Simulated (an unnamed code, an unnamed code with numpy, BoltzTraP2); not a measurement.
# BN: band edges, effective masses and transport, part 2 of 3

Aim: where do the bands of BN have their extrema, how heavy are electrons and holes, and what Seebeck coefficient follows?

unnamed code; DFT LDA, scalar-relativistic, plane waves, PAW.

So far, gap on the ground-state mesh (eV): 4.35 in steps 2, 3 and 5.

**6. Boltzmann transport at constant relaxation time**

The bands are interpolated by star functions and summed on a fine mesh. With rigid bands and one relaxation time τ, the Seebeck coefficient is free of τ and the conductivities scale with it.

This step: DFT LDA, scalar-relativistic, plane waves, PAW (unnamed code with numpy post-processing).

Numbers from this step:

| Quantity | Value |
| --- | --- |
| hole density-of-states mass at 300 K | 1.89 m_e, all valleys |
| electron density-of-states mass at 300 K | 0.886 m_e, all valleys; rough where light |
| gap used | 4.350 eV |

Rigid bands, constant relaxation time; rows that the mesh does not resolve are left out; x, y and z agree. Transport, by row, the first 40 of 48 rows:

```
T (K)  doping (cm^-3, + holes)  mu - E_VBM (eV)  S x (uV/K)  sigma/tau x (1/(Ω m s))  kappa_e/tau x (W/(m K s))  S² sigma/tau x (W/(m K² s))  R_H, B along z (cm³/C)  Lorenz number (1e-8 V²/K²)  conductivity mass (m_e)  minority/majority carriers  mean S with tau ~ 1/DOS (uV/K)
  300                 -1.00e21            4.735       -27.7                  6.60e19                    4.78e14                      5.08e10                -0.00575                        2.41                    0.427                    1.80e-81                           -15.9
  300                 -3.00e20            4.523       -60.5                  2.11e19                    1.43e14                      7.72e10                 -0.0191                        2.27                    0.401                    2.20e-77                           -39.6
  300                 -1.00e20            4.428      -117.4                  7.02e18                    4.43e13                      9.67e10                 -0.0574                         2.1                    0.401                    2.60e-75                           -85.8
  300                 -3.00e19            4.371        -201                  2.10e18                    1.25e13                      8.49e10                  -0.193                        1.98                    0.402                    8.00e-74                          -155.5
  300                 -1.00e19            4.335      -288.6                  7.00e17                    4.05e12                      5.83e10                  -0.581                        1.93                    0.403                    9.80e-73                          -235.9
  300                 -3.00e18            4.301      -389.6                  2.10e17                    1.20e12                      3.19e10                   -1.94                        1.91                    0.403                    1.20e-71                          -333.8
  300                 -1.00e18            4.271      -483.5                  7.00e16                    3.99e11                      1.64e10                   -5.83                         1.9                    0.403                    1.10e-70                          -426.7
  300                 -1.00e17            4.212      -681.6                  6.99e15                    3.99e10                       3.25e9                   -58.4                         1.9                    0.403                    1.20e-68                          -624.4
  300                  1.00e17           0.1675       804.4                  4.57e15                    2.60e10                       2.96e9                    52.8                         1.9                    0.617                    1.20e-68                           723.5
  300                  1.00e18           0.1078       606.1                  4.57e16                    2.60e11                      1.68e10                    5.27                         1.9                    0.617                    1.10e-70                           525.5
  300                  3.00e18           0.0792       511.7                  1.37e17                    7.79e11                      3.59e10                    1.76                        1.89                    0.616                    1.30e-71                           431.6
  300                  1.00e19           0.0473         409                  4.58e17                    2.59e12                      7.66e10                   0.524                        1.89                    0.616                    1.10e-72                           330.6
  300                  3.00e19           0.0168       316.9                  1.38e18                    7.70e12                      1.38e11                   0.173                        1.86                    0.614                    1.10e-73                           243.6
  300                  1.00e20           -0.021       220.1                  4.60e18                    2.52e13                      2.23e11                  0.0502                        1.83                    0.613                    7.90e-75                           164.4
  300                  3.00e20          -0.0663       136.2                  1.37e19                    7.70e13                      2.53e11                  0.0159                        1.88                    0.619                    4.50e-76                             110
  300                  1.00e21          -0.1574        61.6                  4.35e19                    2.90e14                      1.65e11                  0.0045                        2.22                    0.648                    4.00e-78                            43.4
  600                 -1.00e21             4.73       -54.6                  6.58e19                    9.17e14                      1.96e11                -0.00574                        2.32                    0.428                    4.10e-41                             -33
  600                 -3.00e20            4.512      -111.1                  2.08e19                    2.60e14                      2.57e11                 -0.0191                        2.08                    0.406                    9.30e-39                           -78.4
  600                 -1.00e20            4.403      -187.7                  7.00e18                    8.10e13                      2.46e11                 -0.0574                        1.93                    0.403                    2.30e-37                          -147.2
  600                 -3.00e19            4.321        -284                  2.10e18                    2.35e13                      1.69e11                  -0.192                        1.86                    0.403                    3.70e-36                          -237.7
  600                 -1.00e19            4.259      -376.3                  7.00e17                    7.74e12                      9.91e10                  -0.576                        1.84                    0.403                    3.70e-35                          -327.7
  600                 -3.00e18            4.194      -479.2                  2.10e17                    2.31e12                      4.82e10                   -1.92                        1.84                    0.403                    4.30e-34                          -429.7
  600                 -1.00e18            4.137      -573.7                  7.00e16                    7.71e11                      2.30e10                   -5.76                        1.83                    0.403                    3.90e-33                          -523.8
  600                 -1.00e17            4.018        -772                  7.00e15                    7.70e10                       4.17e9                   -57.6                        1.83                    0.403                    4.00e-31                            -722
  600                  1.00e17           0.3982       887.7                  4.46e15                    4.50e10                       3.51e9                    48.1                        1.68                    0.632                    4.00e-31                           839.5
  600                  1.00e18           0.2791       689.3                  4.46e16                    4.50e11                      2.12e10                    4.81                        1.68                    0.632                    3.90e-33                           641.1
  600                  3.00e18           0.2221       594.6                  1.34e17                    1.35e12                      4.73e10                     1.6                        1.68                    0.632                    4.40e-34                           546.7
  600                  1.00e19           0.1594         491                  4.45e17                    4.51e12                      1.07e11                    0.48                        1.69                    0.633                    3.90e-35                           443.6
  600                  3.00e19           0.1012       396.8                  1.34e18                    1.36e13                      2.10e11                    0.16                        1.69                    0.633                    4.20e-36                           350.7
  600                  1.00e20           0.0342       294.6                  4.44e18                    4.56e13                      3.85e11                  0.0475                        1.71                    0.635                    3.50e-37                           252.6
  600                  3.00e20           -0.036       203.8                  1.32e19                    1.41e14                      5.48e11                  0.0156                        1.78                    0.641                    3.00e-38                           169.2
  600                  1.00e21          -0.1455       114.5                  4.24e19                    5.13e14                      5.56e11                 0.00455                        2.01                    0.664                    1.10e-39                            85.6
  900                 -1.00e21             4.72       -80.2                  6.54e19                    1.31e15                      4.20e11                -0.00574                        2.22                    0.431                    1.60e-27                             -51
  900                 -3.00e20             4.49      -150.7                  2.05e19                    3.68e14                      4.66e11                 -0.0191                        1.99                    0.412                    1.00e-25                          -111.8
  900                 -1.00e20            4.362      -234.3                  6.91e18                    1.17e14                      3.79e11                 -0.0574                        1.88                    0.408                    1.60e-24                          -190.2
  900                 -3.00e19            4.252      -333.9                  2.08e18                    3.43e13                      2.32e11                  -0.191                        1.83                    0.407                    2.20e-23                          -286.9
  900                 -1.00e19            4.163      -427.3                  6.94e17                    1.14e13                      1.27e11                  -0.575                        1.82                    0.406                    2.10e-22                          -379.3
  900                 -3.00e18            4.068      -530.6                  2.08e17                    3.40e12                      5.86e10                   -1.92                        1.82                    0.406                    2.40e-21                          -482.2
  900                 -1.00e18            3.982      -625.2                  6.94e16                    1.13e12                      2.71e10                   -5.75                        1.82                    0.406                    2.20e-20                          -576.6
  900                 -1.00e17            3.803      -823.5                  6.94e15                    1.13e11                       4.70e9                   -57.5                        1.81                    0.406                    2.20e-18                          -774.9
```

Mean of the diagonal. Table of Seebeck coefficient by p-type doping:

```
p-type doping (cm^-3)  300 K (μV/K)  600 K (μV/K)  900 K (μV/K)
               1.0e17           804           888           935
               1.0e18           606           689           737
               3.0e18           512           595           642
               1.0e19           409           491           538
               3.0e19           317           397           444
               1.0e20           220           295           341
               3.0e20           136           204           249
               1.0e21          61.6           114           155
```

The density of states by energy, zero at the valence-band maximum; read off at these points:

energy (eV), density of states (states/eV/cell) and a bar:
```
    -1.50      0.471 ##############################
    -1.25      0.407 ##########################
    -1.00      0.336 #####################
    -0.75      0.262 #################
    -0.50      0.203 #############
    -0.25      0.143 #########
     0.00      0.008 #
     0.25      0.000 
     0.50      0.000 
     0.75      0.000 
     1.00      0.000 
     1.25      0.000 
     1.50      0.000 
     1.75      0.000 
     2.00      0.000 
     2.25      0.000 
     2.50      0.000 
     2.75      0.000 
     3.00      0.000 
     3.25      0.000 
     3.50      0.000 
     3.75      0.000 
     4.00      0.000 
     4.25      0.000 
     4.50      0.027 ##
     4.75      0.053 ###
     5.00      0.068 ####
     5.25      0.087 ######
     5.50      0.098 ######
     5.75      0.129 ########
```

Settings: bands on 24×24×24 points, 2526 star functions (5 a point), sums on 120×120×120; no shift of the gap.

The thermal density-of-states mass of electrons, 0.89 mₑ, agrees with 0.90 mₑ from the curvature and the valley count.

**7. The same bands in BoltzTraP2**

A public code on the same bands checks the own sums.

This step: DFT LDA, scalar-relativistic, plane waves, PAW; rigid bands, constant relaxation time (BoltzTraP2 26.3.1).

On the command line:

```
$ btp2 -vv -n 4 interpolate -m 5 -e -0.15 -E 0.15 boltztrap.boltztrap
$ btp2 -vv -n 4 integrate interpolation.bt2 250:800:250
```

Numbers of over 12 decimals in the logs are rounded to 6 here.

Output:

```text
[... loader messages cut ...]
INFO    │ successfully loaded a VASP calculation
INFO    │ Fermi energy: 0.475966
INFO    │ Number of independent second-order linear response tensors: 1
INFO    │ Nvalence (before BANDANA) = 8.0
INFO    │ BANDANA output
INFO    │ 1 0.00559614 0.396041 True
INFO    │ 2 0.114870 0.396041 True
INFO    │ 3 0.157364 0.396041 True
INFO    │ 4 0.555891 0.781562 True
INFO    │ Nvalence (after BANDANA chops off low and high lying bands) = 6.0
INFO    │ there are 413 irreducible k points in the input
INFO    │ 2065 irreducible k points have been requested
INFO    │ 48 unique rotations
INFO    │ 99120 total k points in the sphere
INFO    │ 2389 irreducible k points have been generated
INFO    │ the interpolation took 1.37 s
INFO    │ about to save the results to <dir>
INFO    │ saving the results took 0.108 s
INFO    │ successfully loaded a BT2 calculation
INFO    │ Fermi energy: 0.475966
INFO    │ sucessfully loaded interpolation.bt2
INFO    │ rebuilding the bands took 0.645 s
INFO    │ computing the DOS took 0.433 s
INFO    │ smoothing the DOS took 0.000753 s
INFO    │ Temperatures: [250. 500. 750.]
INFO    │ Fermi level from DFT: 0.475966
INFO    │ Refined Fermi level: 0.476022
INFO    │ Intrinsic chemical potential for each T: [0.47602197 0.47602197 0.47602197]
INFO    │ Chemical potentials: [0.02779849 0.02819427 0.02859005 ... 0.75920422 0.7596     0.75999578]
INFO    │ computing the FD moments took 0.793 s
INFO    │ trace output file: interpolation.trace
INFO    │ conductivity/seebeck output file: interpolation.condtens
INFO    │ Hall coefficient output file: interpolation.halltens
INFO    │ JSON output file: interpolation.btj
```

It took 6.9 s on 4 threads of Arm Neoverse V2, shared host; peak memory 0.56 GiB; 7.6 s of CPU time.

[end of part 2 of 3]

[Launcher and loader lines and one remark on files are left out of these logs.]

[Logs are printed without paths, hosts, clocks, repeated set-up lines and the standing remarks that a program may print on its own settings, such as how far it seeks lower states.]

[Hosts, paths, dates, database ids (printed as entryN), source tags and the programs' standing remarks are cut or masked in the printed files.]
